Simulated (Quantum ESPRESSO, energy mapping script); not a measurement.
# NiI2: J from the energies of magnetic orders, part 3 of 3

Aim: the exchange couplings of NiI2 from the energies of a few collinear orders, and the ordering temperature that they give.

PBE with U = 6 eV on Ni d, ortho-atomic projectors; plane waves, U on orthogonalised atomic orbitals unless named otherwise, collinear spin, no spin–orbit coupling.

So far. Step 9 (Run 7 (parallel; cell D, 6 atoms)): The run ends ferromagnetic. For each magnetic atom its energy differs from the parallel run of the first cell by 0.03 meV, an error that one common reference would have brought in. Step 10 (Order 8: compensated +−, cell D of 6 atoms): The run ends antiferromagnetic, 0.02 meV a magnetic atom above the parallel order of its cell.

The database entry behind the starting cell differs from later determinations by our own check (an axis about 0.9 % short against later determinations), so it need not match the best structure at ambient conditions.

### Step 11. Parallel start in cell E (9 atoms)

Level of this step: PBE with U = 6 eV on Ni d, ortho-atomic projectors, GBRV potentials (Quantum ESPRESSO).

A new cell needs its own zero of energy.

Contents of pw.in:

```
&control
  calculation = 'scf'
  prefix = 'pw'
  outdir = './tmp/'
  pseudo_dir = './pseudo/'
  verbosity = 'low'
/
&system
  ibrav = 0
  nat = 9
  ntyp = 2
  ecutwfc = 45
  ecutrho = 360
  nbnd = 68
  occupations = 'smearing'
  smearing = 'fd'
  degauss = 0.00367493
  nspin = 2
  starting_magnetization(1) = 0.1111
/
&electrons
  conv_thr = 2.2e-08
  electron_maxstep = 120
  mixing_beta = 0.3
  mixing_mode = 'plain'
/
ATOMIC_SPECIES
  Ni 58.6934 Ni.upf
  I 126.9045 I.upf
CELL_PARAMETERS angstrom
  1.94600000 -3.37057087 0.00000000
  -3.89200000 0.00000000 0.00000000
  0.00000000 0.00000000 -19.63400000
ATOMIC_POSITIONS crystal
  Ni 0.66666667 0.33333333 0.66666667
  Ni 0.33333333 0.66666667 0.33333333
  Ni 0.00000000 0.00000000 0.00000000
  I 0.66666667 0.33333333 0.41666667
  I 0.33333333 0.66666667 0.08333333
  I 0.00000000 0.00000000 0.75000000
  I 0.66666667 0.33333333 0.91666667
  I 0.33333333 0.66666667 0.58333333
  I 0.00000000 0.00000000 0.25000000
K_POINTS automatic
  6 6 2 0 0 0
HUBBARD {ortho-atomic}
U Ni-3d 6
```

Run with:

```sh
$ OMP_NUM_THREADS=1 mpirun -n 8 pw.x -nk 8 -in pw.in > pw.out
```

What it wrote:

```text
[banner, memory and clock lines left out]
Program PWSCF v.7.5 starts
[...]
unit-cell volume          =    1738.1277 (a.u.)^3
     number of atoms/cell      =            9
[...]
number of electrons       =        96.00
     number of Kohn-Sham states=           68
     kinetic-energy cutoff     =      45.0000  Ry
     charge density cutoff     =     360.0000  Ry
[...]
The total energy is F=E-TS. E is the sum of the following terms:
     one-electron contribution =   -1131.23724842 Ry
     hartree contribution      =     599.65123899 Ry
     xc contribution           =    -397.18636742 Ry
     ewald contribution        =    -494.94019860 Ry
     Hubbard energy            =       0.27556237 Ry
     total magnetization       =     6.00 Bohr mag/cell
     absolute magnetization    =     6.18 Bohr mag/cell
     convergence has been achieved in  23 iterations
[key lines of the parts left out:]
!    total energy              =   -1423.43701328 Ry
the Fermi energy is     6.8235 ev
```

Wall time 2 min (8 MPI ranks of AMD EPYC 7B13 (Zen 3), shared host); peak memory 2.5 GiB.

The run ends ferromagnetic. For each magnetic atom its energy differs from the parallel run of the first cell by 1.70 meV, an error that one common reference would have brought in.

### Step 12. Order 10: uncompensated ++−, cell E of 9 atoms

This order reverses 0 of the 6 neighbours at 3.89 Å, 0 of the 6 neighbours at 6.74 Å and 4 of the 6 neighbours at 6.92 Å, counted for an average magnetic atom.

pw.in, as its differences from that of step 11:

```diff
@@ -10,6 +10,6 @@
   nat = 9
-  ntyp = 2
+  ntyp = 3
   ecutwfc = 45
   ecutrho = 360
-  nbnd = 68
+  nbnd = 66
   occupations = 'smearing'
@@ -19,2 +19,3 @@
   starting_magnetization(1) = 0.1111
+  starting_magnetization(2) = -0.1111
 /
@@ -27,3 +28,4 @@
 ATOMIC_SPECIES
-  Ni 58.6934 Ni.upf
+  Ni1 58.6934 Ni.upf
+  Ni2 58.6934 Ni.upf
   I 126.9045 I.upf
@@ -34,5 +36,5 @@
 ATOMIC_POSITIONS crystal
-  Ni 0.66666667 0.33333333 0.66666667
-  Ni 0.33333333 0.66666667 0.33333333
-  Ni 0.00000000 0.00000000 0.00000000
+  Ni1 0.66666667 0.33333333 0.66666667
+  Ni1 0.33333333 0.66666667 0.33333333
+  Ni2 0.00000000 0.00000000 0.00000000
   I 0.66666667 0.33333333 0.41666667
@@ -46,2 +48,3 @@
 HUBBARD {ortho-atomic}
-U Ni-3d 6
+U Ni1-3d 6
+U Ni2-3d 6
```

What it wrote:

```text
[banner, memory and clock lines left out]
Program PWSCF v.7.5 starts
[...]
unit-cell volume          =    1738.1277 (a.u.)^3
     number of atoms/cell      =            9
[...]
number of electrons       =        96.00
     number of Kohn-Sham states=           66
     kinetic-energy cutoff     =      45.0000  Ry
     charge density cutoff     =     360.0000  Ry
[...]
The total energy is F=E-TS. E is the sum of the following terms:
     one-electron contribution =   -1131.33985894 Ry
     hartree contribution      =     599.74970298 Ry
     xc contribution           =    -397.18652750 Ry
     ewald contribution        =    -494.94019860 Ry
     Hubbard energy            =       0.27822683 Ry
     total magnetization       =     2.00 Bohr mag/cell
     absolute magnetization    =     6.10 Bohr mag/cell
     convergence has been achieved in  21 iterations
[key lines of the parts left out:]
!    total energy              =   -1423.43865534 Ry
the Fermi energy is     6.8333 ev
```

Run time: 1.8 min. Hardware: 8 MPI ranks; peak memory 2.5 GiB.

The run ends ferrimagnetic, 7.45 meV a magnetic atom below the parallel order of its cell.

### Step 13. From energies to couplings

Each energy difference is a sum of couplings weighted by the pairs that the order reverses. A few near shells are fitted to the differences by least squares. Energies are those extrapolated to zero occupation width, not the free energies F.

Energies from the parallel order of the same cell:

| order | atoms | energy (meV a magnetic atom) | moments (μB) | moments kept as typed | opposed neighbours at 3.89, 6.74, 6.92 Å |
| --- | --- | --- | --- | --- | --- |
| parallel in cell A | 6 | 0.00 | 1.55 | yes | 0, 0, 0 |
| compensated +− in cell A | 6 | 7.27 | 1.56 | yes | 4, 4, 4 |
| parallel in cell B | 9 | 0.00 | 1.55 | yes | 0, 0, 0 |
| uncompensated ++− in cell B | 9 | -3.79 | 1.54 | yes | 4, 0, 2.67 |
| parallel in cell C | 6 | 0.00 | 1.55 | yes | 0, 0, 0 |
| compensated +− in cell C | 6 | -11.06 | 1.54 | yes | 0, 0, 6 |
| parallel in cell D | 6 | 0.00 | 1.55 | yes | 0, 0, 0 |
| compensated +− in cell D | 6 | 0.02 | 1.55 | yes | 4, 4, 2 |
| parallel in cell E | 9 | 0.00 | 1.55 | yes | 0, 0, 0 |
| uncompensated ++− in cell E | 9 | -7.45 | 1.54 to 1.55 | yes | 0, 0, 4 |

Couplings from the energies, with E = −Σ J e·e over ordered pairs:

| pair | distance (Å) | neighbours | J (meV) |
| --- | --- | --- | --- |
| Ni–Ni | 3.89 | 6 | 0.142 |
| Ni–Ni | 6.74 | 6 | 1.01 |
| Ni–Ni | 6.92 | 6 | -0.240 |
| Ni–Ni | 7.94 | 6 | -0.684 |

These orders cannot tell some unfitted shells from fitted ones: the value at 3.89 Å holds J(3.89) + J(7.78), the value at 6.74 Å holds J(6.74) − J(7.78) and the value at 6.92 Å holds J(6.92) + 2 J(8.84); other unfitted shells add to the values wholly or in part. No temperature is drawn.

The script's first fit left out a shell that the energies need; these couplings were computed anew from the same energies.

Limits of this fit: the parallel runs differ by 2.6 meV between cells, so mesh or basis is not converged.

### Step 14. Summary of results

```yaml
lowest_order_tried: compensated +− in cell C
largest_fitted_value_a_combination_of_shells_ni_ni_at_6p74_a: 1.01 meV
```

**Reading.** Of the orders tried, NiI2 prefers the order “compensated +− in cell C” under PBE+U (6 eV), QE, GBRV, with 0 of 6 neighbours at 3.89 Å, 0 of 6 neighbours at 6.74 Å and 6 of 6 neighbours at 6.92 Å opposed. The largest fitted value is 1.0 meV, at 6.74 Å. It is a combination of shells that these orders cannot split, so neither its size nor its sign can be laid on that pair alone. The orders also reverse pairs at 7.78 and 8.84 Å, which are not fitted, so the fitted values hold their part too. The 5 differences hold only 4 independent equations for a pair model, so the fit of 4 couplings has none to spare and its small miss tests the pair form alone. In the fitted orders moments change by up to 0.76 % against the parallel run of the same cell, so their size stays put. With a near shell that the orders cannot separate, no temperature is given. The fit is in doubt: the parallel runs differ by 2.6 meV between cells, so mesh or basis is not converged. The couplings are then rough, the small ones most of all.

[Logs and program files are shortened in this print: banners, set-up blocks, solver, clock and traceback lines can be left out without a mark of their own.]

[Logs are printed without paths, hosts, clocks, repeated set-up lines and the standing remarks that a program may print on its own settings, such as how far it seeks lower states.]

[Hosts, paths, dates, database ids (printed as entryN), source tags and the programs' standing remarks are cut or masked in the printed files.]

[Where a cell is said to come from a database of computed structures, the database is the Materials Project.]
